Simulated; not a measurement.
## HgSe (F-43m): a volume series of phonon spectra

Which modes of HgSe drive its thermal expansion?

Main program and level: unnamed code; DFT LDA, scalar-relativistic, plane waves, PAW.

Experimental background.

For HgSe, zincblende (literature experimental value, 293 K), “Electronic, vibrational and thermodynamic properties of beta-HgS (metacinnabar), HgSe and HgTe” (2009, arxiv:0908.2634) quotes earlier work: lattice constant a (cubic lattice constant a0) 6.085 Å.

Report form: the programs' logs are mostly left out.

## (1) Starting point

It takes space group F-43m (No. 216, cubic). Conventional cell: a = 6.078 Å, b = 6.078 Å, c = 6.078 Å, α = 90.00°, β = 90.00°, γ = 90.00°. Nearest to Hg lie 4 Se at 2.63 Å. Nearest to Se lie 4 Hg at 2.63 Å. Farther neighbours and most contacts between anions are not listed.

## (2) Probe on a coarse mesh

A cheap single point shows whether the cell is a metal or an insulator and how far it is from rest; that sets the k-mesh and the occupations of what follows.

File input.yaml:

```yaml
crystal:
  lattice:
    - [0.0, 3.039, 3.039]
    - [3.039, 0.0, 3.039]
    - [3.039, 3.039, 0.0]
  atoms:
    - { symbol: Hg, position: [0.0, 0.0, 0.0] }
    - { symbol: Se, position: [0.25, 0.25, 0.25] }
kpoints:
  mp_grid: { grid: [6, 6, 6] }
hamiltonian:
  xc: lda
scf:
  occupations: { method: gaussian, width: 0.1 }
output:
  forces: true
  stress: true
  eigenvalues: true
```

Command:

```
dft run input.yaml --threads 4 --pin off --max-ram 8192MiB --backend cpu --events-out ev --progress --plain --runs-dir out
```

It took 0.64 s on 4 threads of Arm Neoverse V1, shared host; peak memory 0.32 GiB; 1.8 s of CPU time.

Numbers from this step:

* pressure: -0.3630 GPa
* volume per atom: 28.07 Å³
* gap on the k-mesh: 0 eV

The start is under -0.36 GPa at this level and looks like a metal on this mesh.

## (3) Finding the static equilibrium

The vibrations must be taken about the equilibrium of this functional, not about the starting cell, so the structure is relaxed.

input.yaml, the sections that differ from step 2:

```yaml
kpoints:
  mp_grid: { grid: [12, 12, 12] }
relax:
  adjacent_minimum: "off"
  f_tol: 0.005
  max_steps: 80
  cell: { stress_tol: 0.05 }
# crystal, hamiltonian, scf, output: as in step 2
```

It took 7.7 s on 4 threads; peak memory 0.44 GiB; 29 s of CPU time.

The steps of the relaxation:

```tsv
step	energy less that of the first step (eV)	largest force component (eV/Å)	pressure (GPa)	volume (Å³)
1	0.0000	0.0000	-0.42	56.13
2	-0.0006	0.0000	0.16	55.56
3	-0.0006	0.0000	0.00	55.72
4*	-0.0005	0.0000	0.00	55.72
```

Relaxation steps marked * repeat the geometry before them on a plane-wave basis chosen anew for their cell, so energy and pressure can jump there.

The run keeps the 24 symmetry operations that it works with, so distortions that break them were not tested.

```tsv
conventional cell, symmetrised	before	after	change
a (Å)	6.078	6.063	-0.2 %
b (Å)	6.078	6.063	-0.2 %
c (Å)	6.078	6.063	-0.2 %
volume (Å³/atom)	28.07	27.86	-0.7 %
```

The relaxed structure:

```cif
data_structure
_symmetry_space_group_name_H-M 'P 1'
_symmetry_Int_Tables_number 1
_cell_length_a 4.2873
_cell_length_b 4.2873
_cell_length_c 4.2873
_cell_angle_alpha 60.000
_cell_angle_beta 60.000
_cell_angle_gamma 60.000
_cell_volume 55.72
loop_
_atom_site_label
_atom_site_type_symbol
_atom_site_fract_x
_atom_site_fract_y
_atom_site_fract_z
_atom_site_occupancy
Hg1 Hg 0.00000 0.00000 0.00000 1
Se2 Se 0.25000 0.25000 0.25000 1
```

This step gave:

```
pressure        : -0.001919 GPa
volume per atom : 27.86 Å³
```

The relaxation ends with a pressure of 0.00 GPa.

## (4) Relaxing to small residual forces and stress

The thresholds are tightened for a last relaxation ahead of the phonons, and where mesh or smearing change with them the cell follows.

input.yaml, the sections that differ from step 3:

```yaml
crystal:
  lattice:
    - [0.0, 3.0315508932, 3.0315508932]
    - [3.0315508932, 0.0, 3.0315508932]
    - [3.0315508932, 3.0315508932, 0.0]
  atoms:
    - { symbol: Hg, position: [0.0, 0.0, 0.0] }
    - { symbol: Se, position: [0.25, 0.25, 0.25] }
scf:
  occupations: { method: methfessel_paxton, width: 0.2 }
relax:
  adjacent_minimum: "off"
  f_tol: 0.001
  max_steps: 60
  cell: { stress_tol: 0.01 }
# kpoints, hamiltonian, output: as in step 3
```

Wall time 4.4 s (4 threads); peak memory 0.43 GiB.

Little changed from the start: no atom moved by 0.005 Å and no cell edge by 0.1 %.

Numbers from this step:

```
pressure : -0.004594 GPa
```

The residual pressure is -0.0046 GPa, small enough for phonons.

## (5) Lattice dynamics at this volume, V/V0 1

The same q-mesh and k-mesh are kept at every volume, so that much of their error can cancel in the differences.

input.yaml, the sections that differ from step 4:

```yaml
output:
  eigenvalues: true
phonons:
  method: dfpt
  qmesh: [4, 4, 4]
  temperatures: { t_max: 1000, t_step: 50 }
  qpath:
    path:
      - [[0.0, 0.0, 0.0], [-0.5, -0.5, 0.0], [-0.375, -0.375, 0.25]]
      - [[-0.375, 0.0, 0.375], [0.0, 0.0, 0.0], [0.0, 0.0, 0.5], [-0.5, -0.25, 0.25], [-0.5, -0.5, 0.0]]
    npoints: 10
# crystal, kpoints, hamiltonian, scf: as in step 4
# relax: removed
```

The job ended after 7.6 min (4 threads; peak memory 4.2 GiB).

Numbers from this step:

```yaml
gamma_frequencies: 0, 0, 0, 132.1, 132.1, 132.1 cm⁻¹ (negative: imaginary)
lowest_frequency_on_the_path: 0 cm⁻¹
zero_point_energy: 0.03947 eV/cell
point_group: -43m
highest_frequency: 186.1 cm⁻¹
debye_temperature_from_the_second_moment: 231 K
```

No LO-TO term. Phonon branches along the path, in cm⁻¹:

```tsv
point	branch 1	branch 2	branch 3	branch 4	branch 5	branch 6
Γ	0	0	0	132	132	132
halfway	25	25	70	158	158	171
X	19	19	99	173	174	174
halfway	20	24	98	170	173	180
U	24	25	94	169	170	185
jump to K	24	25	94	169	170	185
halfway	18	36	72	149	160	175
Γ	0	0	0	132	132	132
halfway	20	20	67	146	146	174
L	22	22	88	155	155	183
halfway	24	30	88	163	166	184
W	25	33	93	166	177	184
halfway	23	27	96	168	176	181
X	19	19	99	173	174	174
```

Tetrahedra on 20 20 20, mean over bins of 2 cm⁻¹. The phonon density of states by wavenumber; read off at these points:

wavenumber (cm⁻¹), phonon density of states (1/cm⁻¹/cell) and a bar:
```
      1.0      0.000 
      7.0      0.002 
     13.0      0.007 #
     21.0      0.067 #######
     23.0      0.299 ##############################
     27.0      0.073 #######
     31.0      0.134 #############
     33.0      0.079 ########
     39.0      0.001 
     45.0      0.002 
     53.0      0.003 
     59.0      0.004 
     65.0      0.006 #
     71.0      0.009 #
     77.0      0.015 ##
     85.0      0.042 ####
     87.0      0.078 ########
     91.0      0.055 ######
     97.0      0.012 #
    103.0      0.000 
    111.0      0.000 
    117.0      0.000 
    123.0      0.000 
    129.0      0.000 
    135.0      0.004 
    143.0      0.014 #
    149.0      0.026 ###
    155.0      0.061 ######
    161.0      0.080 ########
    167.0      0.136 ##############
    175.0      0.049 #####
    181.0      0.071 #######
    183.0      0.144 ##############
    187.0      0.001
```

Harmonic. Thermo, by row:

```tsv
T (K)	F_vib (meV/atom)	S (J/mol-atom/K)	C_V (J/mol-atom/K)
0	19.73	0	0
50	16.57	13.28	12.99
100	6.59	24.71	19.76
150	-8.54	33.28	22.31
200	-27.57	39.87	23.38
250	-49.64	45.15	23.92
300	-74.21	49.54	24.22
350	-100.9	53.29	24.41
400	-129.4	56.56	24.53
450	-159.4	59.45	24.62
500	-190.9	62.05	24.68
550	-223.7	64.41	24.72
600	-257.6	66.56	24.76
650	-292.6	68.54	24.79
700	-328.6	70.38	24.81
750	-365.6	72.09	24.82
800	-403.4	73.69	24.84
850	-441.9	75.2	24.85
900	-481.3	76.62	24.86
950	-521.3	77.96	24.87
1000	-562.1	79.24	24.88
```

The modes has structure finer than the step of the table below, so its rows give means over 5 cm⁻¹, whole bins alone (the curve runs from -10 to 202 cm⁻¹). Peaks (cm⁻¹: height): Hg 23.3: 0.154, 88.4: 0.0597; Se 23.3: 0.03, 166.9: 0.107, 182.9: 0.0922.

Phonopy on the run's constants, 17x17x17 mesh, Gaussian sigma 2.0 cm⁻¹. Modes against wavenumber; means over each step; values in 1/cm⁻¹/cell:

```tsv
wavenumber (cm⁻¹)	Hg	Se
-5	1.1e-5	3.8e-6
0	1.5e-4	5.8e-5
5	9.7e-4	3.6e-4
10	0.00331	0.00114
15	0.00995	0.00291
20	0.0685	0.0145
25	0.131	0.0250
30	0.0898	0.0162
35	0.0317	0.00572
40	0.00187	4.4e-4
45	0.00150	4.3e-4
50	0.00164	4.4e-4
55	0.00285	7.2e-4
60	0.00345	7.8e-4
65	0.00511	0.00105
70	0.00744	0.00132
75	0.0114	0.00167
80	0.0198	0.00218
85	0.0433	0.00296
90	0.0543	0.00211
95	0.0270	4.6e-4
100	0.00436	3.5e-5
105	8.4e-5	0
110	0	0
115	0	0
120	0	0
125	1.0e-6	3.8e-6
130	1.6e-4	4.1e-4
135	0.00117	0.00327
140	0.00240	0.00739
145	0.00397	0.0136
150	0.00630	0.0244
155	0.0106	0.0460
160	0.0124	0.0660
165	0.0120	0.0976
170	0.00901	0.0784
175	0.00674	0.0480
180	0.00765	0.0647
185	0.00740	0.0646
190	6.4e-4	0.00524
195	1.0e-6	6.0e-6
```

No LO-TO term. The modes at Γ (shares of kinetic energy by element, %):

```tsv
mode	frequency (cm⁻¹)	symmetry	Hg %	Se %
1	0.0	T2	72	28
2	0.0	T2	72	28
3	0.0	T2	72	28
4	132.1	T2	28	72
5	132.1	T2	28	72
6	132.1	T2	28	72
```

Displacements in mode 5 (132.1 cm⁻¹), the largest set to 1:
```
Hg1  0.00  0.10 -0.39
Se2  0.00 -0.25  1.00
```

No mode is imaginary beyond numerical noise at the solved wavevectors.

## (6) A cell at another volume, V/V0 1.015

Symmetry fixes every atom, so a single point at the scaled cell gives the energy and pressure of this member.

input.yaml, the sections that differ from step 5:

```yaml
crystal:
  lattice:
    - [0.0, 3.0466334842, 3.0466334842]
    - [3.0466334842, 0.0, 3.0466334842]
    - [3.0466334842, 3.0466334842, 0.0]
  atoms:
    - { symbol: Hg, position: [0.0, 0.0, 0.0] }
    - { symbol: Se, position: [0.25, 0.25, 0.25] }
output:
  forces: true
  stress: true
  eigenvalues: true
# kpoints, hamiltonian, scf: as in step 5
# phonons: removed
```

Run time: 1.8 s. Hardware: 4 threads; peak memory 0.41 GiB.

Numbers from this step:

```yaml
pressure: -0.8355 GPa
volume_per_atom: 28.28 Å³
```

The run ends at a pressure of -0.84 GPa.

## (7) Phonons, V/V0 1.015

Phonons at this volume give one point of F(V, T); meshes stay fixed along the series.

input.yaml, the sections that differ from step 6:

```yaml
output:
  eigenvalues: true
phonons:
  method: dfpt
  qmesh: [4, 4, 4]
  temperatures: { t_max: 1000, t_step: 50 }
  qpath:
    path:
      - [[0.0, 0.0, 0.0], [-0.5, -0.5, 0.0], [-0.375, -0.375, 0.25]]
      - [[-0.375, 0.0, 0.375], [0.0, 0.0, 0.0], [0.0, 0.0, 0.5], [-0.5, -0.25, 0.25], [-0.5, -0.5, 0.0]]
    npoints: 10
# crystal, kpoints, hamiltonian, scf: as in step 6
```

Run time: 7.7 min. Hardware: 4 threads; peak memory 4.2 GiB.

No mode is imaginary beyond numerical noise at the solved wavevectors. The highest zone-centre mode (no LO–TO term) moved by -3.5 % for a volume change of +1.5 %.

## (8) A cell at another volume, V/V0 0.985

The cell differs from the one that the last finished run ended in (a 4.309 → 4.266 Å, b 4.309 → 4.266 Å, c 4.309 → 4.266 Å).

input.yaml, the sections that differ from step 7:

```yaml
crystal:
  lattice:
    - [0.0, 3.016316712, 3.016316712]
    - [3.016316712, 0.0, 3.016316712]
    - [3.016316712, 3.016316712, 0.0]
  atoms:
    - { symbol: Hg, position: [0.0, 0.0, 0.0] }
    - { symbol: Se, position: [0.25, 0.25, 0.25] }
output:
  forces: true
  stress: true
  eigenvalues: true
# kpoints, hamiltonian, scf: as in step 7
# phonons: removed
```

The job ended after 1.9 s (4 threads; peak memory 0.41 GiB; 6.8 s of CPU time).

The run ends at a pressure of 0.90 GPa.

## (9) Lattice dynamics at this volume, V/V0 0.985

input.yaml, the sections that differ from step 8:

```yaml
output:
  eigenvalues: true
phonons:
  method: dfpt
  qmesh: [4, 4, 4]
  temperatures: { t_max: 1000, t_step: 50 }
  qpath:
    path:
      - [[0.0, 0.0, 0.0], [-0.5, -0.5, 0.0], [-0.375, -0.375, 0.25]]
      - [[-0.375, 0.0, 0.375], [0.0, 0.0, 0.0], [0.0, 0.0, 0.5], [-0.5, -0.25, 0.25], [-0.5, -0.5, 0.0]]
    npoints: 10
# crystal, kpoints, hamiltonian, scf: as in step 8
```

Run time: 7.6 min. Hardware: 4 threads; peak memory 4.1 GiB; 29 min of CPU time.

No LO-TO term. The phonon branches at the labelled points (cm⁻¹):

```tsv
point	branch 1	branch 2	branch 3	branch 4	branch 5	branch 6
Γ	0	0	0	137	137	137
halfway	24	24	72	163	163	175
X	15	15	101	178	179	179
halfway	18	22	100	174	178	185
U	21	24	96	173	175	190
jump to K	21	24	96	173	175	190
halfway	17	35	73	154	165	180
Γ	0	0	0	137	137	137
halfway	19	19	68	151	151	178
L	20	20	90	160	160	188
halfway	23	28	90	167	171	189
W	24	32	95	171	182	189
halfway	20	25	98	172	181	186
X	15	15	101	178	179	179
```

No mode is imaginary beyond numerical noise at the solved wavevectors. The highest zone-centre mode (no LO–TO term) moved by +3.6 % for a volume change of -1.5 %.

## (10) Single point at a scaled cell, V/V0 1.03

The cell differs from the one that the last finished run ended in (a 4.266 → 4.330 Å, b 4.266 → 4.330 Å, c 4.266 → 4.330 Å).

input.yaml, the sections that differ from step 9:

```yaml
crystal:
  lattice:
    - [0.0, 3.0615682007, 3.0615682007]
    - [3.0615682007, 0.0, 3.0615682007]
    - [3.0615682007, 3.0615682007, 0.0]
  atoms:
    - { symbol: Hg, position: [0.0, 0.0, 0.0] }
    - { symbol: Se, position: [0.25, 0.25, 0.25] }
output:
  forces: true
  stress: true
  eigenvalues: true
# kpoints, hamiltonian, scf: as in step 9
# phonons: removed
```

Elapsed: 1.8 s, on 4 threads; peak memory 0.41 GiB; 6.4 s of CPU time.

The run ends at a pressure of -1.59 GPa.

## (11) Phonons, V/V0 1.03

input.yaml, the sections that differ from step 10:

```yaml
output:
  eigenvalues: true
phonons:
  method: dfpt
  qmesh: [4, 4, 4]
  temperatures: { t_max: 1000, t_step: 50 }
  qpath:
    path:
      - [[0.0, 0.0, 0.0], [-0.5, -0.5, 0.0], [-0.375, -0.375, 0.25]]
      - [[-0.375, 0.0, 0.375], [0.0, 0.0, 0.0], [0.0, 0.0, 0.5], [-0.5, -0.25, 0.25], [-0.5, -0.5, 0.0]]
    npoints: 10
# crystal, kpoints, hamiltonian, scf: as in step 10
```

Elapsed: 7.6 min, on 4 threads; peak memory 4.2 GiB; 30 min of CPU time.

No mode is imaginary beyond numerical noise at the solved wavevectors. The highest zone-centre mode (no LO–TO term) moved by -6.8 % for a volume change of +3.0 %.

## (12) A cell at another volume, V/V0 0.97

The cell differs from the one that the last finished run ended in (a 4.330 → 4.244 Å, b 4.330 → 4.244 Å, c 4.330 → 4.244 Å).

input.yaml, the sections that differ from step 11:

```yaml
crystal:
  lattice:
    - [0.0, 3.0009270733, 3.0009270733]
    - [3.0009270733, 0.0, 3.0009270733]
    - [3.0009270733, 3.0009270733, 0.0]
  atoms:
    - { symbol: Hg, position: [0.0, 0.0, 0.0] }
    - { symbol: Se, position: [0.25, 0.25, 0.25] }
output:
  forces: true
  stress: true
  eigenvalues: true
  write_density: true
  write_potential: true
  elf: true
  volumetric_format: npy
# kpoints, hamiltonian, scf: as in step 11
# phonons: removed
```

The job ended after 2.8 s (4 threads; peak memory 0.42 GiB; 10 s of CPU time).

The run ends at a pressure of 1.90 GPa.

## (13) Lattice dynamics at this volume, V/V0 0.97

input.yaml, the sections that differ from step 12:

```yaml
output:
  eigenvalues: true
phonons:
  method: dfpt
  qmesh: [4, 4, 4]
  temperatures: { t_max: 1000, t_step: 50 }
  qpath:
    path:
      - [[0.0, 0.0, 0.0], [-0.5, -0.5, 0.0], [-0.375, -0.375, 0.25]]
      - [[-0.375, 0.0, 0.375], [0.0, 0.0, 0.0], [0.0, 0.0, 0.5], [-0.5, -0.25, 0.25], [-0.5, -0.5, 0.0]]
    npoints: 10
# crystal, kpoints, hamiltonian, scf: as in step 12
```

The job ended after 7.4 min (4 threads; peak memory 4.1 GiB; 29 min of CPU time).

No LO-TO term. Phonon branches along the path, in cm⁻¹:

```tsv
point	branch 1	branch 2	branch 3	branch 4	branch 5	branch 6
Γ	0	0	0	142	142	142
halfway	22	22	74	168	168	179
X	10	10	104	182	184	184
halfway	13	18	102	179	183	190
U	18	22	98	178	180	195
jump to K	18	22	98	178	180	195
halfway	16	35	74	159	170	184
Γ	0	0	0	142	142	142
halfway	18	18	70	156	156	183
L	18	18	91	165	165	193
halfway	21	27	92	172	176	194
W	22	30	97	175	188	194
halfway	18	23	100	177	186	191
X	10	10	104	182	184	184
```

No mode is imaginary beyond numerical noise at the solved wavevectors. The highest zone-centre mode (no LO–TO term) moved by +7.2 % for a volume change of -3.0 %.

## (14) A cell at another volume, V/V0 1.05

The cell differs from the one that the last finished run ended in (a 4.244 → 4.358 Å, b 4.244 → 4.358 Å, c 4.244 → 4.358 Å).

input.yaml, the sections that differ from step 13:

```yaml
crystal:
  lattice:
    - [0.0, 3.0812572833, 3.0812572833]
    - [3.0812572833, 0.0, 3.0812572833]
    - [3.0812572833, 3.0812572833, 0.0]
  atoms:
    - { symbol: Hg, position: [0.0, 0.0, 0.0] }
    - { symbol: Se, position: [0.25, 0.25, 0.25] }
output:
  forces: true
  stress: true
  eigenvalues: true
# kpoints, hamiltonian, scf: as in step 13
# phonons: removed
```

Run time: 1.8 s. Hardware: 4 threads; peak memory 0.41 GiB; 6.5 s of CPU time.

The run ends at a pressure of -2.51 GPa.

(Continued in part 2 of 2.)

[Logs are printed without paths, hosts, clocks, repeated set-up lines and the standing remarks that a program may print on its own settings, such as how far it seeks lower states.]

[Hosts, paths, dates, database ids (printed as entryN), source tags and the programs' standing remarks are cut or masked in the printed files.]

[A step with changed settings may run another functional than the one named; its input shows which.]

[Of the runs on displaced cells, only some may be shown.]
